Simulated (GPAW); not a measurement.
# Energy-loss spectra of PbF2 (Fluorocronite) at finite momentum

What would EELS show for PbF2 (Fluorocronite) at finite q? The cell comes from an older database entry, whose edges can differ from later determinations, mostly by under a per cent.

Calculated with GPAW 26.7.0; DFT, PBE, plane-wave PAW (GPAW data sets), scalar-relativistic, RPA, finite momentum transfer.

The database entry behind the starting cell differs from later determinations by our own check (0.1 to 0.3 % short, probably kX units), so it need not match the best structure at ambient conditions.

## Step 1: The structure

Symmetry: Fm-3m, No. 225, cubic system. The conventional cell has a = 5.927 Å, b = 5.927 Å, c = 5.927 Å, α = 90.00°, β = 90.00°, γ = 90.00°. Pb has 8 F at 2.57 Å nearest. F has 4 Pb at 2.57 Å nearest. Farther neighbours and most contacts between anions are not listed.

As a file:

```
Pb F
1.0
     0.00000    2.96366    2.96366
     2.96366    0.00000    2.96366
     2.96366    2.96366    0.00000
Pb F
1 2
Direct
  0.00000 0.00000 0.00000
  0.75000 0.75000 0.75000
  0.25000 0.25000 0.25000
```

## Step 2: Ground state

First the ground state: is it a metal or has it a gap?

This step: DFT, PBE, plane-wave PAW (GPAW data sets), scalar-relativistic, ground state (GPAW 26.7.0).

gs.py

```python
from ase import Atoms
from ase.dft.bandgap import bandgap
from gpaw import GPAW, PW, FermiDirac

atoms = Atoms(['Pb', 'F', 'F'],
              cell=[[0.000000000000, 2.963660000000, 2.963660000000],
                    [2.963660000000, 0.000000000000, 2.963660000000],
                    [2.963660000000, 2.963660000000, 0.000000000000]],
              scaled_positions=[[0.000000000000, 0.000000000000, 0.000000000000],
                                [0.750000000000, 0.750000000000, 0.750000000000],
                                [0.250000000000, 0.250000000000, 0.250000000000]],
              pbc=[True, True, True])
atoms.calc = GPAW(mode=PW(500), xc='PBE', kpts={'size': (7, 7, 7), 'gamma': True},
                  occupations=FermiDirac(0.05), maxiter=150, txt='gs.txt')
print('energy (eV)', atoms.get_potential_energy())
print('Fermi level (eV)', atoms.calc.get_fermi_level())
print('valence electrons', atoms.calc.get_number_of_electrons())
print('gap (eV)', bandgap(atoms.calc, output=None)[0])
print('direct gap (eV)', bandgap(atoms.calc, direct=True, output=None)[0])
atoms.calc.write('gs.gpw')
```

Run with:

```bash
$ OMP_NUM_THREADS=1 python gs.py
```

Numbers of over 12 decimals in the logs are rounded to 6 here.

Log:

```text
__  _  _
 | _ |_)|_||  |
 |__||  | ||/\| - 26.7.0

Versions:
  Python: 3.12.14
  ASE:    3.29.0
  Numpy:  2.5.5
  Scipy:  1.18.1
  Libxc:  7.0.0

Input parameters:
  mode=PW(ecut=500.0),
  kpts=MonkhorstPack(size=(7, 7, 7), gamma=True),
  maxiter=150,
  occupations=Occupations(name='fermi-dirac', width=0.05, fixmagmom=False),
  xc=XC(name='PBE')

Diagonalizing LCAO Hamiltonian
Converting LCAO to pw mode

[...]
|         15 |         9.267 |     0.000 |
|         16 |         9.267 |     0.000 |

Gap: 4.391 eV
Transition (v -> c):
  (s=0, k=9, n=13, [0.43, 0.29, -0.29]) -> (s=0, k=16, n=14, [0.43, 0.43, 0.00])
Direct/indirect transitions are different
Direct gap: 4.605 eV
Transition at: (s=0, k=16, n=13, [0.43, 0.43, 0.00])

--- standard output ---
energy (eV) -14.211122
Fermi level (eV) 4.210233
valence electrons 28.0
gap (eV) 4.391412
direct gap (eV) 4.605151
[key lines of the parts left out:]
Converged in 9 steps
Free energy:     -14.211122
dipole moment: (-25.054379, -25.054379, -25.054379)  # |e|*Ang
```

Run time: 12 s. Hardware: 1 thread of Arm Neoverse V1, shared host; peak memory 0.15 GiB.

This step gave:

* energy: -14.21 eV
* Fermi energy: 4.210 eV
* gap on the k-mesh: 4.391 eV
* direct gap on the mesh: 4.605 eV
* electrons: 28

There is a gap, 4.39 eV on this mesh (points off the mesh can give less).

## Step 3: Bands for the response

At the fixed density, many empty bands are solved on the mesh of the response, since the spectrum sums over them.

This step: DFT, PBE, plane-wave PAW (GPAW data sets), scalar-relativistic, bands at fixed density (GPAW 26.7.0).

nscf.py

```python
from ase.dft.bandgap import bandgap
from gpaw import GPAW, FermiDirac

calc = GPAW('gs.gpw').fixed_density(kpts={'size': (9, 9, 9), 'gamma': True}, nbands=47, convergence={'bands': 41},
                                    occupations=FermiDirac(0.001), txt='nscf.txt')
print('gap (eV)', bandgap(calc, output=None)[0])
print('direct gap (eV)', bandgap(calc, direct=True, output=None)[0])
print('top band over the Fermi level (eV)', min(calc.get_eigenvalues(kpt=k)[40] for k in range(len(calc.get_ibz_k_points()))) - calc.get_fermi_level())
calc.write('full.gpw', mode='all')
```

Run with:

```bash
$ OMP_NUM_THREADS=1 python nscf.py
```

Log:

```text
Diagonalizing LCAO Hamiltonian
Converting LCAO to pw mode
convergence criteria:
- Maximum integral of absolute [eigenst]ate change: 4e-08 eV^2 / valence electron
maximum number of iterations: 150

SCF iterations
|iter     |      energy | eigst |  dens |
|iter:   1||             | +3.48 |       |
|iter:   2||             | +2.17 |       |
|iter:   3||             | +1.29 |       |
[...]
|iter:  16||             | -6.71 |       |
|iter:  17||             | -7.07 |       |
|iter:  18||             | -7.47c|       |
SCF steps: 18
  __  _  _
 | _ |_)|_||  |
 |__||  | ||/\| - 26.7.0

Versions:
  Python: 3.12.14
  ASE:    3.29.0
  Numpy:  2.5.5
  Scipy:  1.18.1
  Libxc:  7.0.0

Input parameters:
  mode=PW(ecut=500.0),
  convergence={'bands': 41},
  gpts=array([24, 24, 24]),
  kpts=MonkhorstPack(size=(9, 9, 9), gamma=True),
  maxiter=150,
  nbands=47,
  occupations=Occupations(name='fermi-dirac', width=0.001, fixmagmom=False),
  parallel={},
  xc=XC(name='PBE')

--- standard output ---
gap (eV) 4.381144
direct gap (eV) 4.558854
top band over the Fermi level (eV) 32.618457
```

Run time: 78 s. Hardware: 1 thread; peak memory 0.2 GiB.

Read-outs, printed or worked out from the files:

```
gap on the k-mesh      : 4.381 eV
direct gap on the mesh : 4.559 eV
```

## Step 4: Loss at finite momentum

At finite momentum transfer the loss function −Im 1/ε shows plasmons and single-particle transitions.

This step: DFT, PBE, plane-wave PAW (GPAW data sets), scalar-relativistic, RPA, finite momentum transfer (GPAW 26.7.0).

eels.py

```python
import numpy as np
from gpaw.response.df import DielectricFunction

df = DielectricFunction('full.gpw', frequencies={'type': 'nonlinear', 'domega0': 0.03, 'omega2': 8},
                        ecut=60,
                        eta=0.1,
                        nbands=41,
                        txt='df.txt')
for i, q_c in enumerate([[0.1111111111, 0.0000000000, 0.0000000000], [0.2222222222, 0.0000000000, 0.0000000000], [0.4444444444, 0.0000000000, 0.0000000000]]):
    df.get_eels_spectrum(xc='RPA', q_c=np.array(q_c), filename=f'eels_{i}.csv')
```

Run with:

```bash
$ OMP_NUM_THREADS=1 python eels.py
```

Log:

```text
Using integrator: PointIntegrator
NonLinearFrequencyDescriptor(from 0.000 to 61.014 eV, 490 points)
Nonperiodic BCs:  [False False False]
Using integrator: PointIntegrator
NonLinearFrequencyDescriptor(from 0.000 to 61.014 eV, 490 points)
Nonperiodic BCs:  [False False False]

Calculating chi0 body with:
    Ground state adapter containing:
    Number of spins: 1
    Number of kpoints: 729
    Number of irreducible kpoints: 35
    Number of completely occupied states: 14
    Number of partially occupied states: 14

    Linear response parametrization:
    q_c: [0.1111111111, 0.0, 0.0]
    Number of frequency points: 490
    Planewave cutoff: 60.0
    Number of bands: 41
    Number of planewaves: 59
    Broadening (eta): 0.1

Integrating chi0 body.

Symmetries of q_c:
    Direct symmetries (Uq -> q): 6
    Indirect symmetries (TUq -> q): 0
In total 6 allowed symmetries.

165 groups of equivalent kpoints. 77.366255% reduction.

Integral kind: spectral function
```

It took 61 s on 1 thread; peak memory 0.3 GiB.

This step gave:

| Quantity | Value |
| --- | --- |
| centre of weight of the strongest loss peak in the window | 23.30 eV |

The loss function −Im 1/ε(q,E) has structure finer than the step of the table below, so its rows give means over 1 eV, whole bins alone (the curve runs from 0 to 29.9 eV). Peaks (eV: height): q = 0.20 Å⁻¹ 11.7: 1.35, 14.7: 1.03, 20.3: 1.08, 23.3: 2.10; q = 0.41 Å⁻¹ 11.7: 1.26, 14.7: 0.882, 20.3: 0.925, 23.2: 1.94; q = 0.82 Å⁻¹ 11.4: 1.12, 14.7: 0.711, 20.3: 0.789, 23.0: 1.32.

The momentum lies along (-0.58, 0.58, 0.58). Table of loss function −Im 1/ε(q,E) by energy loss; means over each step:

```csv
energy loss (eV),q = 0.20 Å⁻¹,q = 0.41 Å⁻¹,q = 0.82 Å⁻¹
1,7.1e-4,6.6e-4,4.7e-4
2,0.00155,0.00143,0.00101
3,0.00277,0.00256,0.00172
4,0.00620,0.00590,0.00334
5,0.0472,0.0456,0.0164
6,0.119,0.0869,0.0322
7,0.151,0.128,0.0840
8,0.206,0.225,0.224
9,0.374,0.385,0.282
10,0.452,0.395,0.243
11,0.852,0.827,0.591
12,0.953,0.853,0.647
13,0.472,0.442,0.359
14,0.400,0.369,0.292
15,0.610,0.534,0.426
16,0.237,0.253,0.236
17,0.370,0.352,0.271
18,0.476,0.442,0.357
19,0.486,0.442,0.339
20,0.796,0.707,0.567
21,0.614,0.608,0.529
22,0.404,0.449,0.515
23,1.50,1.38,1.03
24,1.13,1.09,0.871
25,0.653,0.704,0.668
26,0.457,0.521,0.582
27,0.329,0.374,0.542
28,0.328,0.337,0.426
29,0.443,0.409,0.395
```

## Step 5: Summary of results

```yaml
centre_of_weight_of_the_strongest_loss_peak_in_the_window: 23.3 eV
```

At q = 0.20 Å⁻¹ the loss function has distinct maxima near 11.7 eV, 14.7 eV, 20.3 eV and 23.2 eV. Loss at finite momentum: the centre of weight of the main loss peak, taken over the points above half height, moves from 23.3 eV at q = 0.20 Å⁻¹ to 23.5 eV at 0.82 Å⁻¹. Heights and fine structure depend on the k-mesh and the broadening typed. Spin-orbit coupling is left out although heavy atoms are present. The window ends at 30 eV, and stronger loss can lie above it. Excitons are missing, and the PBE gap sets the onset of loss too low as a rule.

[Machine, clock and banner lines and Python warnings are left out of the logs.]

[Logs are printed without paths, hosts, clocks, repeated set-up lines and the standing remarks that a program may print on its own settings, such as how far it seeks lower states.]

[Hosts, paths, dates, database ids (printed as entryN), source tags and the programs' standing remarks are cut or masked in the printed files.]
